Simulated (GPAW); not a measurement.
# GaP: convergence and level of theory in optics, part 2 of 2

How far do the settings move the optical read-outs of GaP?

GPAW 26.7.0; DFT, PBE, plane-wave PAW (GPAW data sets), scalar-relativistic, RPA, optical limit.

So far. Step 5 (Scissors of 3 eV): ε∞ goes from 9.40 to 6.15 and the main peak goes from 4.46 to 7.46 eV, at about the same cost with the bands' step included (this step alone took 7.9 s, against 7.9 s). Step 6 (ALDA kernel): ε∞ goes from 9.40 to 9.91 and the main peak goes from 4.46 to 4.45 eV, at about the same cost with the bands' step included (this step alone took 9.2 s, against 7.9 s).

## (7) ALDA kernel with scissors of 0.5 eV (continued)

Level of this step: DFT, PBE, plane-wave PAW (GPAW data sets), scalar-relativistic, linear-response TDDFT with the ALDA kernel, optical limit (GPAW).

The runs together. Table of Im ε by photon energy; read off at these points:

| photon energy (eV) | base run | ALDA kernel with scissors of 0.5 eV |
| --- | --- | --- |
| 0.000 | 0 | 0 |
| 0.250 | 0.0300 | 0.0221 |
| 0.500 | 0.0621 | 0.0453 |
| 0.750 | 0.0988 | 0.0707 |
| 1.000 | 0.144 | 0.0999 |
| 1.250 | 0.206 | 0.135 |
| 1.500 | 0.309 | 0.181 |
| 1.750 | 0.612 | 0.246 |
| 2.000 | 0.924 | 0.355 |
| 2.250 | 1.34 | 0.674 |
| 2.500 | 2.96 | 1.01 |
| 2.750 | 6.73 | 1.49 |
| 2.859 | 10.1 | 2.49 |
| 3.000 | 7.39 | 3.28 |
| 3.250 | 8.92 | 7.55 |
| 3.500 | 10.2 | 8.13 |
| 3.750 | 10.00 | 9.95 |
| 4.000 | 14.0 | 11.5 |
| 4.250 | 17.9 | 11.2 |
| 4.500 | 21.1 | 15.9 |
| 4.750 | 13.7 | 20.0 |
| 4.934 | 17.6 | 23.6 |
| 5.000 | 18.5 | 22.5 |
| 5.077 | 19.6 | 18.4 |
| 5.250 | 14.1 | 15.0 |
| 5.500 | 9.27 | 19.6 |
| 5.565 | 8.57 | 20.0 |
| 5.750 | 8.88 | 13.4 |
| 6.000 | 7.60 | 9.08 |
| 6.250 | 5.86 | 9.06 |
| 6.500 | 7.81 | 7.50 |
| 6.656 | 8.99 | 6.30 |
| 6.750 | 7.83 | 6.02 |
| 7.000 | 4.44 | 8.14 |
| 7.250 | 3.50 | 7.26 |
| 7.500 | 3.57 | 4.18 |
| 7.750 | 3.48 | 3.39 |
| 8.000 | 2.60 | 3.52 |
| 8.250 | 2.40 | 3.33 |
| 8.500 | 2.33 | 2.57 |
| 8.750 | 2.57 | 2.36 |
| 9.000 | 2.39 | 2.34 |
| 9.250 | 2.19 | 2.55 |
| 9.500 | 1.85 | 2.38 |
| 9.750 | 1.60 | 2.14 |
| 10.000 | 1.65 | 1.81 |
| 10.250 | 1.88 | 1.58 |
| 10.500 | 1.40 | 1.67 |
| 10.750 | 1.06 | 1.84 |
| 11.000 | 1.30 | 1.34 |
| 11.250 | 1.11 | 1.04 |
| 11.500 | 1.01 | 1.31 |
| 11.750 | 0.879 | 1.07 |
| 12.000 | 0.845 | 0.955 |
| 12.250 | 0.683 | 0.851 |
| 12.500 | 0.765 | 0.793 |
| 12.750 | 0.693 | 0.662 |
| 13.000 | 0.597 | 0.736 |
| 13.250 | 0.511 | 0.653 |
| 13.500 | 0.565 | 0.562 |
| 13.750 | 0.532 | 0.494 |

ε∞ goes from 9.40 to 9.01 and the main peak goes from 4.46 to 4.95 eV, at about the same cost with the bands' step included (this step alone took 9.3 s, against 7.9 s). Kernel and scissors change together here, so their effects are mixed.

## (8) ALDA kernel with scissors of 1 eV

Input file df.py:

```python
from gpaw.response.df import DielectricFunction

df = DielectricFunction('full.gpw', frequencies={'type': 'nonlinear', 'domega0': 0.03, 'omega2': 8},
                        ecut=70,
                        eta=0.12,
                        nbands=28,
                        eshift=1,
                        txt='df.txt')
for direction in ['x']:
    df.get_dielectric_function(xc='ALDA', direction=direction, filename=f'df_{direction}.csv')
```

The run is started by

```sh
OMP_NUM_THREADS=1 python df.py
```

Numbers of over 12 decimals in the logs are rounded to 6 here.

What it wrote:

```text
Using integrator: PointIntegrator
NonLinearFrequencyDescriptor(from 0.000 to 46.548 eV, 456 points)
Nonperiodic BCs:  [False False False]
Using integrator: PointIntegrator
NonLinearFrequencyDescriptor(from 0.000 to 46.548 eV, 456 points)
Nonperiodic BCs:  [False False False]

Calculating chi0 body with:
    Ground state adapter containing:
    Number of spins: 1
    Number of kpoints: 2197
    Number of irreducible kpoints: 84
    Number of completely occupied states: 4
    Number of partially occupied states: 4

    Linear response parametrization:
    q_c: [0.0, 0.0, 0.0]
[...]
Calculating chi0 optical extensions with:
    Ground state adapter containing:
    Number of spins: 1
    Number of kpoints: 2197
    Number of irreducible kpoints: 84
    Number of completely occupied states: 4
    Number of partially occupied states: 4

    Linear response parametrization:
    Number of frequency points: 456
    Planewave cutoff: 70.0
    Number of bands: 28
    Number of planewaves: 59
    Broadening (eta): 0.12
Integrating chi0 head and wings.

Symmetries of q_c:
    Direct symmetries (Uq -> q): 24
    Indirect symmetries (TUq -> q): 24
In total 48 allowed symmetries.

84 groups of equivalent kpoints. 96.176604% reduction.

Integral kind: spectral function wings
```

It took 9.3 s on 1 thread of Arm Neoverse V1, shared host; peak memory 0.55 GiB.

Numbers from this step:

* electronic dielectric constant ε∞, mean over x, y and z (by symmetry where fewer were run): 8.278
* main peak of Im epsilon, first axis: 5.448 eV

The Im ε has structure finer than the step of the table below, so its rows give means over 0.5 eV, whole bins alone (the curve runs from 0 to 14.0 eV). Peaks (eV: height): base run 2.86: 10.1, 4.47: 21.8, 5.08: 19.6, 6.66: 8.99; ALDA kernel with scissors of 1 eV 3.85: 11.1, 5.47: 23.5, 6.07: 19.9, 7.61: 8.86.

The runs together. Table of Im ε by photon energy; means over each step:

| photon energy (eV) | base run | ALDA kernel with scissors of 1 eV |
| --- | --- | --- |
| 0.5 | 0.0629 | 0.0324 |
| 1.0 | 0.147 | 0.0697 |
| 1.5 | 0.338 | 0.119 |
| 2.0 | 0.950 | 0.199 |
| 2.5 | 3.13 | 0.398 |
| 3.0 | 8.45 | 1.06 |
| 3.5 | 9.95 | 3.50 |
| 4.0 | 13.9 | 9.35 |
| 4.5 | 18.1 | 11.2 |
| 5.0 | 17.1 | 15.8 |
| 5.5 | 9.84 | 19.6 |
| 6.0 | 7.74 | 17.8 |
| 6.5 | 7.57 | 9.67 |
| 7.0 | 4.87 | 7.79 |
| 7.5 | 3.55 | 7.69 |
| 8.0 | 2.71 | 4.62 |
| 8.5 | 2.45 | 3.48 |
| 9.0 | 2.37 | 2.66 |
| 9.5 | 1.86 | 2.45 |
| 10.0 | 1.69 | 2.36 |
| 10.5 | 1.44 | 1.83 |
| 11.0 | 1.21 | 1.72 |
| 11.5 | 0.993 | 1.39 |
| 12.0 | 0.812 | 1.20 |
| 12.5 | 0.740 | 0.957 |
| 13.0 | 0.597 | 0.779 |
| 13.5 | 0.545 | 0.718 |

ε∞ goes from 9.40 to 8.28 and the main peak goes from 4.46 to 5.45 eV, at about the same cost with the bands' step included (this step alone took 9.3 s, against 7.9 s). Kernel and scissors change together here, so their effects are mixed.

## (9) The ladder

Times include the step that made the bands; memory is that of the last step alone.

Times are for 1 thread of Arm Neoverse V1, shared host. The series side by side:

| no. | run | electronic dielectric constant ε∞, mean over x, y and z (by symmetry where fewer were run) | main peak of Im epsilon, first axis (eV) | time | memory (GiB) |
| --- | --- | --- | --- | --- | --- |
| 1 | dielectric function, RPA | 9.401 | 4.462 | 69 s | 0.27 |
| 2 | scissors of 2 eV | 6.894 | 6.460 | 69 s | 0.27 |
| 3 | scissors of 3 eV | 6.153 | 7.459 | 69 s | 0.27 |
| 4 | ALDA kernel | 9.912 | 4.449 | 70 s | 0.55 |
| 5 | ALDA kernel with scissors of 0.5 eV | 9.005 | 4.948 | 70 s | 0.55 |
| 6 | ALDA kernel with scissors of 1 eV | 8.278 | 5.448 | 70 s | 0.55 |

## (10) What came out

| Quantity | Value |
| --- | --- |
| electronic dielectric constant ε∞, mean over x, y and z (by symmetry where fewer were run) (RPA) | 9.40 |
| main peak of Im epsilon, first axis | 4.46 eV |

What this shows: ε∞ moves most in “scissors of 3 eV” (-35 %), “scissors of 2 eV” (-27 %) and “ALDA kernel with scissors of 1 eV” (-12 %). On the mesh the gap is 1.63 eV and the least direct gap 1.89 eV, so on this mesh the band edges lie at different points. Across the runs of step 9 the electronic dielectric constant ε∞, mean over x, y and z (by symmetry where fewer were run) runs from 6.15 (scissors of 3 eV) to 9.91 (ALDA kernel). In the base spectrum excitons and phonon-assisted transitions are missing; PBE gaps are as a rule too small, which pulls the onset down and ε∞ up. The sum runs over mesh points, so small or evenly spaced maxima can still be ripples of the mesh.

[Machine, clock and banner lines and Python warnings are left out of the logs.]

[Logs are printed without paths, hosts, clocks, repeated set-up lines and the standing remarks that a program may print on its own settings, such as how far it seeks lower states.]

[Hosts, paths, dates, database ids (printed as entryN), source tags and the programs' standing remarks are cut or masked in the printed files.]
